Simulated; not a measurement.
# GaN (P6_3mc): Zn_Ga, q = +1

Wanted: the geometry of Zn_Ga at charge +1 in GaN (P6_3mc), and the states that it brings. We take a cell of 72 host atoms with 1 Ga taken out and 1 Zn put in.

Method: plane-wave PAW DFT, r2SCAN; relaxation and single points of a defect supercell at fixed charge in a uniform background.

## Step 1: Starting point

The cell holds 72 atoms: 35 Ga, 36 N and 1 Zn. Cell: a = 9.550 Å, b = 9.550 Å, c = 10.368 Å, α = 90.0°, β = 90.0°, γ = 120.0°. It derives from GaN (space group P6_3mc). Nearest the centre at fractional (0.444, 0.556, 0.500): Zn34 at 0.00 Å, N11 at 1.95 Å, N43 at 1.95 Å, N35 at 1.95 Å, N40 at 1.95 Å, Ga9 at 3.18 Å, Ga13 at 3.18 Å, Ga41 at 3.18 Å. The cell carries charge +1.

Coordinates:

```xyz
72
Lattice="9.5498 0.0000 0.0000 -4.7749 8.2704 0.0000 0.0000 0.0000 10.3677" Properties=species:S:1:pos:R:3 pbc="T T T"
Ga    1.5916    0.9189    2.5873
Ga    0.0000    1.8379    5.1792
N     1.5916    0.9189    4.5405
N     0.0000    1.8379    1.9486
Ga    1.5916    0.9189    7.7711
Ga    0.0000    1.8379   10.3630
N     1.5916    0.9189    9.7243
N     0.0000    1.8379    7.1324
Ga    0.0000    3.6757    2.5873
Ga   -1.5916    4.5947    5.1792
N     0.0000    3.6757    4.5405
N    -1.5916    4.5947    1.9486
Ga    0.0000    3.6757    7.7711
Ga   -1.5916    4.5947   10.3630
N     0.0000    3.6757    9.7243
N    -1.5916    4.5947    7.1324
Ga   -1.5916    6.4325    2.5873
Ga   -3.1833    7.3515    5.1792
N    -1.5916    6.4325    4.5405
N    -3.1833    7.3515    1.9486
Ga   -1.5916    6.4325    7.7711
Ga   -3.1833    7.3515   10.3630
N    -1.5916    6.4325    9.7243
N    -3.1833    7.3515    7.1324
Ga    4.7749    0.9189    2.5873
Ga    3.1833    1.8379    5.1792
N     4.7749    0.9189    4.5405
N     3.1833    1.8379    1.9486
Ga    4.7749    0.9189    7.7711
Ga    3.1833    1.8379   10.3630
N     4.7749    0.9189    9.7243
N     3.1833    1.8379    7.1324
Ga    3.1833    3.6757    2.5873
Zn    1.5916    4.5947    5.1792
N     3.1833    3.6757    4.5405
N     1.5916    4.5947    1.9486
Ga    3.1833    3.6757    7.7711
Ga    1.5916    4.5947   10.3630
N     3.1833    3.6757    9.7243
N     1.5916    4.5947    7.1324
Ga    1.5916    6.4325    2.5873
Ga    0.0000    7.3515    5.1792
N     1.5916    6.4325    4.5405
N     0.0000    7.3515    1.9486
Ga    1.5916    6.4325    7.7711
Ga    0.0000    7.3515   10.3630
N     1.5916    6.4325    9.7243
N     0.0000    7.3515    7.1324
Ga    7.9582    0.9189    2.5873
Ga    6.3665    1.8379    5.1792
N     7.9582    0.9189    4.5405
N     6.3665    1.8379    1.9486
Ga    7.9582    0.9189    7.7711
Ga    6.3665    1.8379   10.3630
N     7.9582    0.9189    9.7243
N     6.3665    1.8379    7.1324
Ga    6.3665    3.6757    2.5873
Ga    4.7749    4.5947    5.1792
N     6.3665    3.6757    4.5405
N     4.7749    4.5947    1.9486
Ga    6.3665    3.6757    7.7711
Ga    4.7749    4.5947   10.3630
N     6.3665    3.6757    9.7243
N     4.7749    4.5947    7.1324
Ga    4.7749    6.4325    2.5873
Ga    3.1833    7.3515    5.1792
N     4.7749    6.4325    4.5405
N     3.1833    7.3515    1.9486
Ga    4.7749    6.4325    7.7711
Ga    3.1833    7.3515   10.3630
N     4.7749    6.4325    9.7243
N     3.1833    7.3515    7.1324
```

The host's dielectric constants go in as inputs: (5.83, 5.83, 6.02) for the electrons alone, (10.10, 10.10, 11.19) with the ions, computed on the host (DFPT, PBEsol, on the r2SCAN cell), and a cell off the functional's own equilibrium shifts the ionic part.

The cell's shortest repeat is 9.5 Å.

The run is spin-polarised, with the moment locked to 2 μB.

## Step 2: Relaxation, r2SCAN

Each atom starts 0.05 Å or so off its site in a random direction: a symmetric start keeps its symmetry, and would miss off-centre moves and Jahn–Teller distortions. Forces are taken at one point at (¼, ¼, ¼). The cell holds 1 electron fewer than the neutral one, with a uniform background that keeps it neutral on the whole. The moment is locked at 2 μB to get this spin state; other moments, where tried, are runs of their own.

qp1_M2.relax/input.yaml reads:

```yaml
crystal:
  lattice:
    - [3.18327254, 0.0, 0.0]
    - [-1.59163627, 2.75679489, 0.0]
    - [0.0, 0.0, 5.18383161]
  atoms:
    - { symbol: Ga, position: [0.66666667, 0.33333333, 0.49910624] }
    - { symbol: Ga, position: [0.33333333, 0.66666667, 0.99910624] }
    - { symbol: "N", position: [0.66666667, 0.33333333, 0.87589376] }
    - { symbol: "N", position: [0.33333333, 0.66666667, 0.37589376] }
  supercell: [3, 3, 2]
  defects: [{ substitution: { at: 33, symbol: Zn } }]
total_charge: 1
basis:
  ecutwfc: 500
  xc_grid: 2
hamiltonian:
  xc: r2scan
  pseudopotentials: { kind: paw, paw: { folder: soft_1 } }
kpoints:
  mp_grid: { grid: [1, 1, 1], shift: [0.25, 0.25, 0.25] }
magnetization:
  spin_polarized: true
  initial_magnetization: 2
  spin_locking: { lock_magnetization: hard }
scf:
  occupations: { method: fixed }
  max_iter: 60
output:
  forces: true
  charged_corrections: { epsilon: [5.83, 5.83, 6.02], static_epsilon: [10.1, 10.1, 11.19] }
relax:
  f_tol: 0.02
  max_steps: 80
  random_displacement: { amplitude: 0.05, seed: 9771 }
checkpoint:
  write: "../qp1_M2.relax.run"
  compress: false
  write_wavefunctions: true
  write_every: 100000
```

On the command line:

```sh
dft run input.yaml --threads 4 --pin off --max-ram 15073MiB --backend cpu --events-out ev --progress --plain --runs-dir out
```

Numbers of over 12 decimals in the logs are rounded to 6 here.

Output:

```text
[... repeated set-up lines and file paths are left out, and long positions are rounded to six places ...]
Warning: This run holds its total moment fixed (magnetization.spin_locking.lock_magnetization: hard) and mixes its density by anderson or broyden (scf.mixing.algorithm, typed or taken by auto). [...]
Engine: dft, aarch64-unknown-linux-gnu
Pseudopotentials: kind: paw
Pseudopotential: Ga, paw, valence charge 13, recommended cutoff 500 eV (meta_gga), soft_1/Ga.paw
Pseudopotential: N, paw, valence charge 5, recommended cutoff 500 eV (meta_gga), soft_1/N.paw
Pseudopotential: Zn, paw, valence charge 12, recommended cutoff 500 eV (meta_gga), soft_1/Zn.paw
Functional definition: r2SCAN
  parameter k0 = 0.174
  parameter k1 = 0.065
  parameter a1 = 4.9479
  exchange = r2scan_x(k0 = k0, k1 = k1, a1 = a1)
  correlation = r2scan_c
Crystal: 72 atoms, lattice volume = 818.845 Å³
Basis set: ecut = 500 eV, 20899 PW (Γ), exchange–correlation on 144×144×160 points (8 copies of the dense FFT grid, shifted against one another)
Bands: 396, of which v1, the nominal top of the filled ones, is band 323 counted from 1 (322 counted from 0)
Symmetry: 1 space group operations
k-points: 1
Non-local potential: Ga, projectors of the file, l = 0: 2, l = 1: 2, l = 2: 3, l = 3: 1
Non-local potential: N, projectors of the file, l = 0: 2, l = 1: 2, l = 2: 1
Non-local potential: Zn, projectors of the file, l = 0: 2, l = 1: 2, l = 2: 3, l = 3: 1
PAW form: soft (Blöchl's): semilocal exchange-correlation on the pseudo side does not see the compensation charge
PAW frozen core: Ga, regenerated for the run's functional (the file was generated under x = pbe(κ = 0.804, μ = 0.219515), c = pbe(β = 0.066725))
PAW frozen core: N, regenerated for the run's functional (the file was generated under x = pbe(κ = 0.804, μ = 0.219515), c = pbe(β = 0.066725))
PAW frozen core: Zn, regenerated for the run's functional (the file was generated under x = pbe(κ = 0.804, μ = 0.219515), c = pbe(β = 0.066725))
PAW one-centre angular grid: Ga, 590 points (default); XC on 160 Gauss nodes
PAW one-centre angular grid: N, 302 points (default); XC on 160 Gauss nodes
PAW one-centre angular grid: Zn, 590 points (default); XC on 160 Gauss nodes
Initial density: superposition of atomic densities (chi_scale 0.1, normalization cell, long waves kept (reshape's long-wave potential 0.06 eV rms))
Starting moments: Σ|m| = 2 μB on 72 of 72 sites
Initial wavefunctions: pseudopotential atomic-orbital guess
Functional: x = r2scan, c = r2scan; τ floored in thin density (d = 2e-4 eV/Å³)
SCF iter   1: F=—  HF=-149909.277581 eV  |F-HF|=—  |Δ(HF+E_count)|=         —  Δρ=5.99e-2 (↑5.85e-2 ↓5.99e-2)  dr2=8.71e1  dr2_τ=2.44e0  dr2_m=2.89e-1  M=2.000 μB ∫|m|=2.078 μB  β_m=1.20  ethr=3.10e-3  ⟨swp⟩=4.0  Hψ=2092  notcnv=0  defer=136
preconditioner: auto → Resta (q_TF=auto, 2.623 Å⁻¹)  ε∞=4.4  [insulator: Δε(μ)=0.233 eV  Ē_g=17.779 eV  n_scr=236 (ndim 8)  ℏωp=33.0 eV  f_vac=0.000  ε∞_Penn≈4.4]
spin=Collinear: Resta preconditioning applied to the charge; magnetization (m = ρ↑ − ρ↓) channel mixes plain (no charge-response kernel on spin).
SCF iter   2: F=—  HF=-149894.393335 eV  |F-HF|=—  |Δ(HF+E_count)|=    1.49e1  Δρ=3.80e-2 (↑3.80e-2 ↓3.72e-2)  dr2=3.17e1  dr2_τ=1.23e-1  dr2_m=8.68e-3  M=2.000 μB ∫|m|=2.340 μB  β_m=1.20  ethr=3.10e-3  ⟨swp⟩=2.0  Hψ=1505  notcnv=0  defer=140  κ⁻¹=1.0e0(r=1)
SCF iter   3: F=—  HF=-149891.665041 eV  |F-HF|=—  |Δ(HF+E_count)|=    2.73e0  Δρ=1.73e-2 (↑1.64e-2 ↓1.73e-2)  dr2=5.14e0  dr2_τ=3.12e-2  dr2_m=1.49e-2  M=2.000 μB ∫|m|=2.414 μB  β_m=1.20  ethr=3.10e-3  ⟨swp⟩=2.0  Hψ=1302  notcnv=0  defer=136  κ⁻¹=8.2e-2(r=2)
SCF iter   4: F=—  HF=-149891.497281 eV  |F-HF|=—  |Δ(HF+E_count)|=   1.68e-1  Δρ=9.42e-3 (↑9.42e-3 ↓9.14e-3)  dr2=1.63e0  dr2_τ=1.58e-2  dr2_m=1.07e-3  M=2.000 μB ∫|m|=2.379 μB  β_m=1.20  ethr=7.96e-4  ⟨swp⟩=2.0  Hψ=875  notcnv=0  defer=138  κ⁻¹=1.3e-2(r=3)
SCF iter   5: F=—  HF=-149891.396738 eV  |F-HF|=—  |Δ(HF+E_count)|=   1.01e-1  Δρ=3.00e-3 (↑2.59e-3 ↓3.00e-3)  dr2=2.03e-1  dr2_τ=1.63e-3  dr2_m=5.76e-3  M=2.000 μB ∫|m|=2.359 μB  β_m=1.20  ethr=2.53e-4  ⟨swp⟩=3.0  Hψ=1302  notcnv=0  defer=141  κ⁻¹=1.1e-3(r=4)
SCF iter   6: F=—  HF=-149891.426066 eV  |F-HF|=—  |Δ(HF+E_count)|=   2.93e-2  Δρ=1.96e-3 (↑1.83e-3 ↓1.96e-3)  dr2=6.51e-2  dr2_τ=6.98e-4  dr2_m=1.51e-3  M=2.000 μB ∫|m|=2.350 μB  β_m=1.20  ethr=3.14e-5  ⟨swp⟩=2.0  Hψ=1252  notcnv=0  defer=142  κ⁻¹=1.0e-3(r=5)
SCF iter   7: F=—  HF=-149891.455818 eV  |F-HF|=—  |Δ(HF+E_count)|=   2.98e-2  Δρ=1.42e-3 (↑1.38e-3 ↓1.42e-3)  dr2=3.00e-2  dr2_τ=1.97e-4  dr2_m=3.90e-4  M=2.000 μB ∫|m|=2.356 μB  β_m=1.20  ethr=1.01e-5  ⟨swp⟩=3.0  Hψ=1282  notcnv=0  defer=142  κ⁻¹=2.2e-4(r=6)
SCF iter   8: F=—  HF=-149891.466312 eV  |F-HF|=—  |Δ(HF+E_count)|=   1.05e-2  Δρ=8.88e-4 (↑8.50e-4 ↓8.88e-4)  dr2=1.10e-2  dr2_τ=6.51e-5  dr2_m=1.07e-4  M=2.000 μB ∫|m|=2.363 μB  β_m=1.20  ethr=4.64e-6  ⟨swp⟩=2.0  Hψ=1250  notcnv=0  defer=142  κ⁻¹=1.2e-4(r=7)
SCF iter   9: F=—  HF=-149891.469554 eV  |F-HF|=—  |Δ(HF+E_count)|=   3.24e-3  Δρ=1.64e-4 (↑1.50e-4 ↓1.64e-4)  dr2=4.22e-4  dr2_τ=5.81e-6  dr2_m=1.61e-5  M=2.000 μB ∫|m|=2.365 μB  β_m=1.20  ethr=1.71e-6  ⟨swp⟩=2.5  Hψ=1308  notcnv=0  defer=142  κ⁻¹=1.1e-5(r=8)
SCF iter  10: F=—  HF=-149891.470471 eV  |F-HF|=—  |Δ(HF+E_count)|=   9.17e-4  Δρ=1.09e-4 (↑1.08e-4 ↓1.09e-4)  dr2=1.63e-4  dr2_τ=1.78e-6  dr2_m=7.83e-7  M=2.000 μB ∫|m|=2.363 μB  β_m=1.20  ethr=6.53e-8  ⟨swp⟩=2.5  Hψ=1413  notcnv=0  defer=132  κ⁻¹=5.3e-6(r=8)
SCF iter  11: F=—  HF=-149891.470876 eV  |F-HF|=—  |Δ(HF+E_count)|=   4.04e-4  Δρ=6.19e-5 (↑6.18e-5 ↓6.19e-5)  dr2=4.55e-5  dr2_τ=5.12e-7  dr2_m=3.39e-7  M=2.000 μB ∫|m|=2.361 μB  β_m=1.20  ethr=2.52e-8  ⟨swp⟩=2.0  Hψ=1301  notcnv=0  defer=132  κ⁻¹=3.9e-6(r=8)
SCF iter  12: F=—  HF=-149891.471018 eV  |F-HF|=—  |Δ(HF+E_count)|=   1.43e-4  Δρ=3.46e-5 (↑3.25e-5 ↓3.46e-5)  dr2=1.53e-5  dr2_τ=1.90e-7  dr2_m=1.86e-7  M=2.000 μB ∫|m|=2.361 μB  β_m=1.20  ethr=7.04e-9  ⟨swp⟩=2.0  Hψ=1306  notcnv=0  defer=132  κ⁻¹=3.4e-6(r=8)
SCF iter  13: F=-149891.471059 eV  HF=-149891.471058 eV  |F-HF|=8.19e-7  |Δ(HF+E_count)|=   3.95e-5  Δρ=1.73e-5 (↑1.73e-5 ↓1.69e-5)  dr2=5.66e-6  dr2_τ=3.83e-8  dr2_m=4.41e-8  M=2.000 μB ∫|m|=2.361 μB  ethr=1.55e-9  ⟨swp⟩=3.0  Hψ=2092  notcnv=0
SCF 1 converged in 13 iterations: F = -149891.471059 eV  dr2 = 5.66e-6
  greatest PAW one-centre occupation: 0.994 electrons in one spin orbital (limit 2), on the Ga atom at site 65 (counted from 0), in its partial waves of l = 2
relax step   1: F+E_penalty+E_count = -149891.47105870 eV  Δ(F+E_penalty+E_count) = +0.000e0 eV  max|allowed force component| = 2.048e0 eV/Å  Δτ_max = 0.0000 Å  (13 SCF iters, dr2 threshold 1.00e-5 eV, accepted)
[... the SCF cycles and remarks between the steps are left out from here to the last step ...]
relax step   2: F+E_penalty+E_count = -149893.03295432 eV  Δ(F+E_penalty+E_count) = -1.562e0 eV  max|allowed force component| = 1.180e0 eV/Å  Δτ_max = 0.0531 Å  (8 SCF iters, dr2 threshold 1.00e-4 eV, accepted)
relax step   3: F+E_penalty+E_count = -149893.45744556 eV  Δ(F+E_penalty+E_count) = -4.245e-1 eV  max|allowed force component| = 8.953e-1 eV/Å  Δτ_max = 0.2000 Å  (9 SCF iters, dr2 threshold 8.70e-5 eV, accepted)
relax step   4: F+E_penalty+E_count = -149893.56410978 eV  Δ(F+E_penalty+E_count) = -1.067e-1 eV  max|allowed force component| = 2.513e-1 eV/Å  Δτ_max = 0.1948 Å  (9 SCF iters, dr2 threshold 1.00e-4 eV, accepted)
relax step   5: F+E_penalty+E_count = -149893.56844921 eV  Δ(F+E_penalty+E_count) = -4.339e-3 eV  max|allowed force component| = 1.345e-1 eV/Å  Δτ_max = 0.0409 Å  (9 SCF iters, dr2 threshold 4.98e-6 eV, accepted)
relax step   6: F+E_penalty+E_count = -149893.57210538 eV  Δ(F+E_penalty+E_count) = -3.656e-3 eV  max|allowed force component| = 1.284e-2 eV/Å  Δτ_max = 0.0140 Å  (9 SCF iters, dr2 threshold 1.43e-6 eV, accepted)
iter 1 solved again at ethr=1.58e-11 eV; its pass at ethr=3.10e-3 eV (dr2=1.02e-7 eV) is discarded
SCF iter   1: F=—  HF=-149893.572105 eV  |F-HF|=—  |Δ(HF+E_count)|=         —  Δρ=2.24e-6 (↑1.85e-6 ↓2.24e-6)  dr2=1.02e-7  dr2_τ=1.02e-9  dr2_m=3.75e-9  M=2.000 μB ∫|m|=2.388 μB  β_m=1.20  ethr=1.58e-11  ⟨swp⟩=1.0  Hψ=2002  notcnv=0  defer=132
SCF iter   2: F=-149893.572105 eV  HF=-149893.572105 eV  |F-HF|=1.19e-7  |Δ(HF+E_count)|=   1.17e-7  Δρ=1.41e-6 (↑1.40e-6 ↓1.41e-6)  dr2=4.74e-8  dr2_τ=3.23e-10  dr2_m=1.33e-10  M=2.000 μB ∫|m|=2.388 μB  ethr=1.55e-11  ⟨swp⟩=1.0  Hψ=2069  notcnv=0
SCF 7 converged in 2 iterations: F = -149893.572105 eV  dr2 = 4.74e-8
relax step   7: F+E_penalty+E_count = -149893.57210542 eV  Δ(F+E_penalty+E_count) = -4.386e-8 eV  max|allowed force component| = 1.289e-2 eV/Å  Δτ_max = 0.0000 Å  (2 SCF iters, accepted)
NSCF: frozen V_eff on 1 k-points
the band table was solved once a step of the walk had ended and its energy, with any forces and stress, was formed, with the checks that follow a solve (2957 applications of the Hamiltonian). They found nothing against the state; [...]
iter 1 solved again at ethr=7.32e-12 eV; its pass at ethr=3.10e-3 eV (dr2=4.73e-8 eV) is discarded
SCF iter   1: F=—  HF=-149893.572105 eV  |F-HF|=—  |Δ(HF+E_count)|=         —  Δρ=1.41e-6 (↑1.40e-6 ↓1.41e-6)  dr2=4.74e-8  dr2_τ=3.23e-10  dr2_m=1.34e-10  M=2.000 μB ∫|m|=2.388 μB  β_m=1.20  ethr=7.32e-12  ⟨swp⟩=1.0  Hψ=2202  notcnv=0
SCF iter   2: F=-149893.572105 eV  HF=-149893.572105 eV  |F-HF|=6.91e-8  |Δ(HF+E_count)|=   6.52e-8  Δρ=1.11e-6 (↑1.11e-6 ↓1.10e-6)  dr2=2.63e-8  dr2_τ=1.64e-10  dr2_m=4.85e-11  M=2.000 μB ∫|m|=2.388 μB  ethr=7.32e-12  ⟨swp⟩=2.0  Hψ=1446  notcnv=0
SCF 8 converged in 2 iterations: F = -149893.572105 eV  dr2 = 2.63e-8
NSCF: frozen V_eff on 1 k-points
the band table was solved once a step of the walk had ended and its energy, with any forces and stress, was formed, with the checks that follow a solve (2238 applications of the Hamiltonian). They found nothing against the state; [...]
SCF converged after 2 iterations
Stability not checked: this state was not tested for a lower state beside it, because the mixer in use, unlike msr1, does not test its closes by its own steps (another_mixer; see scf.mixing.algorithm and scf.lower_state_search)
Magnetization: 2.0000 μB (324.0000 up, 322.0000 down)
Absolute magnetization: 2.3915 μB (∫|ρ↑−ρ↓|, with the PAW one-centre terms)
Spin contamination: 0.0068 ħ² per cell (⟨S²⟩ above its minimum at these occupations)
Per-site moments (μB) at R_I (Å): [(0.000580924, 0.801736), (0.00131582, 0.791763), (0.029471, 0.799251), [... 69 left out ...]
Free energy (F): -149893.572105 eV
Harris-Foulkes:  -149893.572105 eV  (|F-HF|=6.91e-8)
Internal energy: -149893.572105 eV  (E = F + TS)
E sigma→0 (E₀):  -149893.572105 eV
Fermi energy:    9.055990 (↑ 9.055990, ↓ 8.985478) eV
--- Per-component energies (eV) ---
  E_band       = -508.605223
  E_kinetic    = 8670.177524
  E_local      = -51606.077822  (includes V_loc(G=0)·N_el)
  E_nonlocal   = -996.236006
  E_hartree    = 32221.753814
  E_xc         = -4172.245894
  E_vxc        = -5019.260782  (∫ρ·V_xc dr)
  E_paw        = -76990.900003  (= ΣΔE_a)
  E_vpaw       = -16274.526311  (= ΣTr[D̂ρ^β])
  E_aug_tail   = 0.000909  (compensation charges beyond the density's cutoff)
  E_vtau       = 273.809957  (kinetic-family band-sum trace: ∫τ·v_τ [+ j·A + Jᵃ·Aᵃ] dr)
  E_ewald      = -56995.940391
  E_core_change = -24.104237  (= ΣΔE_core)
  E_smearing   = -0.000000  (= −TS)
  E_closure    = -0.000000  (closes the sum)
  E_deformation_potential = 18.011644  (in the stress; not in F)
  Σ components = -149893.572105   (vs F -149893.572105, Δ=0.00e0)
--- Forces (eV/Å), atoms counted from 1 ---
  atom   1  Ga    -0.00239802     0.00255321    -0.00402894
  atom   2  Ga    -0.00020283     0.00083047     0.00260663
  [... 6 atoms left out ...]
  atom   9  Ga    -0.00349391     0.00147579     0.00522742
  [... 1 atom left out ...]
  atom  11  N      0.00563684     0.01210897    -0.00279083
  [... 1 atom left out ...]
  atom  13  Ga     0.00081671     0.00168902     0.00110392
  [... 19 atoms left out ...]
  atom  33  Ga    -0.00761330     0.00410718     0.00774883
  atom  34  Zn    -0.00324382    -0.01292829     0.00258880
  atom  35  N     -0.00385548     0.00638329    -0.00460085
  [... 4 atoms left out ...]
  atom  40  N     -0.00036397     0.00350984    -0.00597317
  atom  41  Ga    -0.00304914    -0.00016943     0.00308670
  [... 1 atom left out ...]
  atom  43  N     -0.00275084    -0.00182935    -0.00352729
  [... 1 atom left out ...]
  atom  45  Ga    -0.00051260    -0.00264684     0.00165601
  [... 27 atoms left out ...]
  max |Σ_I F_I| component: 1.18e-2 eV/Å
--- Charged-cell corrections in eV (Makov–Payne, q = +1.000 e, ε = [10.100, 10.100, 11.190]) ---
  F (periodic)     = -149893.572105  (uncorrected; the corrections below are reported, never added to it)
  E_corr1          = +0.209877  (monopole, q²α_M/2ε̄L, of the cell on which ε is isotropic)
  F Makov-Payne    = -149893.362228  (F + E_corr1; no measured alignment; for a localised charge, not one spread in a band: unchecked)
  no potential alignment in this run, which stands beside a crystal: run the host's input off dft write-host-input, and read the two finished runs by dft place-levels (neither reads a slab, a wire or a sheet, whose cell leaves a vacuum)
--- Band table (eV) ---
  k-point 0 ↑: bands = ["-7.2029", "-7.0028", "-6.9776", "-6.9160", [... 388 left out ...] "18.4730", "18.5816", "18.6703", "18.8853"]
  k-point 0 ↓: bands = ["-7.1449", "-6.9498", "-6.9127", "-6.8545", [... 388 left out ...] "18.5166", "18.6349", "18.7407", "18.9020"]
--- Relaxed structure (7 steps of the walk, 7 accepted, 0 SCFs on fresh bases) ---
  F+E_penalty+E_count = -149893.57210542 eV   max|allowed force component| = 1.289e-2 eV/Å
  atoms:
    - { symbol: Ga, position: [0.222341, 0.110538, 0.248961] }
    - { symbol: Ga, position: [0.110487, 0.222341, 0.499097] }
    [... 6 atoms left out ...]
    - { symbol: Ga, position: [0.221506, 0.442876, 0.249425] }
    [... 1 atom left out ...]
    - { symbol: N, position: [0.216153, 0.440615, 0.436268] }
    [... 1 atom left out ...]
    - { symbol: Ga, position: [0.221613, 0.443463, 0.748633] }
    [... 19 atoms left out ...]
    - { symbol: Ga, position: [0.555626, 0.443575, 0.248401] }
    - { symbol: Zn, position: [0.442249, 0.557054, 0.498728] }
    - { symbol: N, position: [0.558746, 0.441527, 0.436021] }
    [... 4 atoms left out ...]
    - { symbol: N, position: [0.445505, 0.556487, 0.693548] }
    - { symbol: Ga, position: [0.556496, 0.777187, 0.249458] }
    [... 1 atom left out ...]
    - { symbol: N, position: [0.559763, 0.784560, 0.437037] }
    [... 1 atom left out ...]
    - { symbol: Ga, position: [0.557403, 0.779023, 0.749548] }
    [... 27 atoms left out ...]
```

Wall time 7.4 min (4 threads of Arm Neoverse V2, shared host); peak memory 5 GiB.

The steps of the relaxation:

| step | energy less that of the first step (eV) | largest force component (eV/Å) |
| --- | --- | --- |
| 1 | 0.0000 | 2.0475 |
| 2 | -1.5619 | 1.1801 |
| 3 | -1.9864 | 0.8953 |
| 4 | -2.0931 | 0.2513 |
| 5 | -2.0974 | 0.1345 |
| 6 | -2.1010 | 0.0128 |
| 7 | -2.1010 | 0.0129 |

The atoms that moved most (Å, from the sites as typed, ahead of the random displacement, the mean shift of all atoms taken out):

| atom | dx | dy | dz | length |
| --- | --- | --- | --- | --- |
| N40 | 0.004 | 0.007 | 0.061 | 0.061 |
| N43 | 0.006 | 0.055 | -0.007 | 0.056 |
| N11 | -0.041 | -0.032 | -0.015 | 0.055 |
| N35 | 0.043 | -0.025 | -0.017 | 0.052 |
| Zn34 | -0.030 | 0.012 | -0.006 | 0.032 |
| Ga58 | -0.008 | 0.017 | 0.006 | 0.020 |
| Ga26 | -0.015 | -0.004 | 0.005 | 0.016 |
| Ga45 | 0.010 | 0.010 | 0.003 | 0.014 |

The largest force component ends at 0.0129 eV/Å, within the tolerance of 0.02 eV/Å. The energy fell by 2.10 eV, counted from the randomly displaced start.

Neighbours of Zn34 at the end:

| atom | distance (Å) |
| --- | --- |
| N11 | 1.979 |
| N43 | 1.988 |
| N40 | 2.020 |
| N35 | 2.026 |
| Ga10 | 3.153 |
| Ga42 | 3.160 |
| Ga41 | 3.161 |
| Ga9 | 3.165 |
| Ga13 | 3.169 |
| Ga2 | 3.182 |
| Ga45 | 3.183 |
| Ga66 | 3.197 |
| Ga33 | 3.202 |
| Ga26 | 3.204 |
| Ga58 | 3.205 |
| Ga37 | 3.205 |

(Continued in part 2 of 2.)

[Logs are printed without paths, hosts, clocks, repeated set-up lines and the standing remarks that a program may print on its own settings, such as how far it seeks lower states.]

[Hosts, paths, dates, database ids (printed as entryN), source tags and the programs' standing remarks are cut or masked in the printed files.]

[A defect's name tells the site on which it was built; relaxed atoms can leave that site.]

[For some hosts the program warned that the k-mesh of the response run may be too coarse for force constants and the static dielectric constant; such warnings are not shown here.]
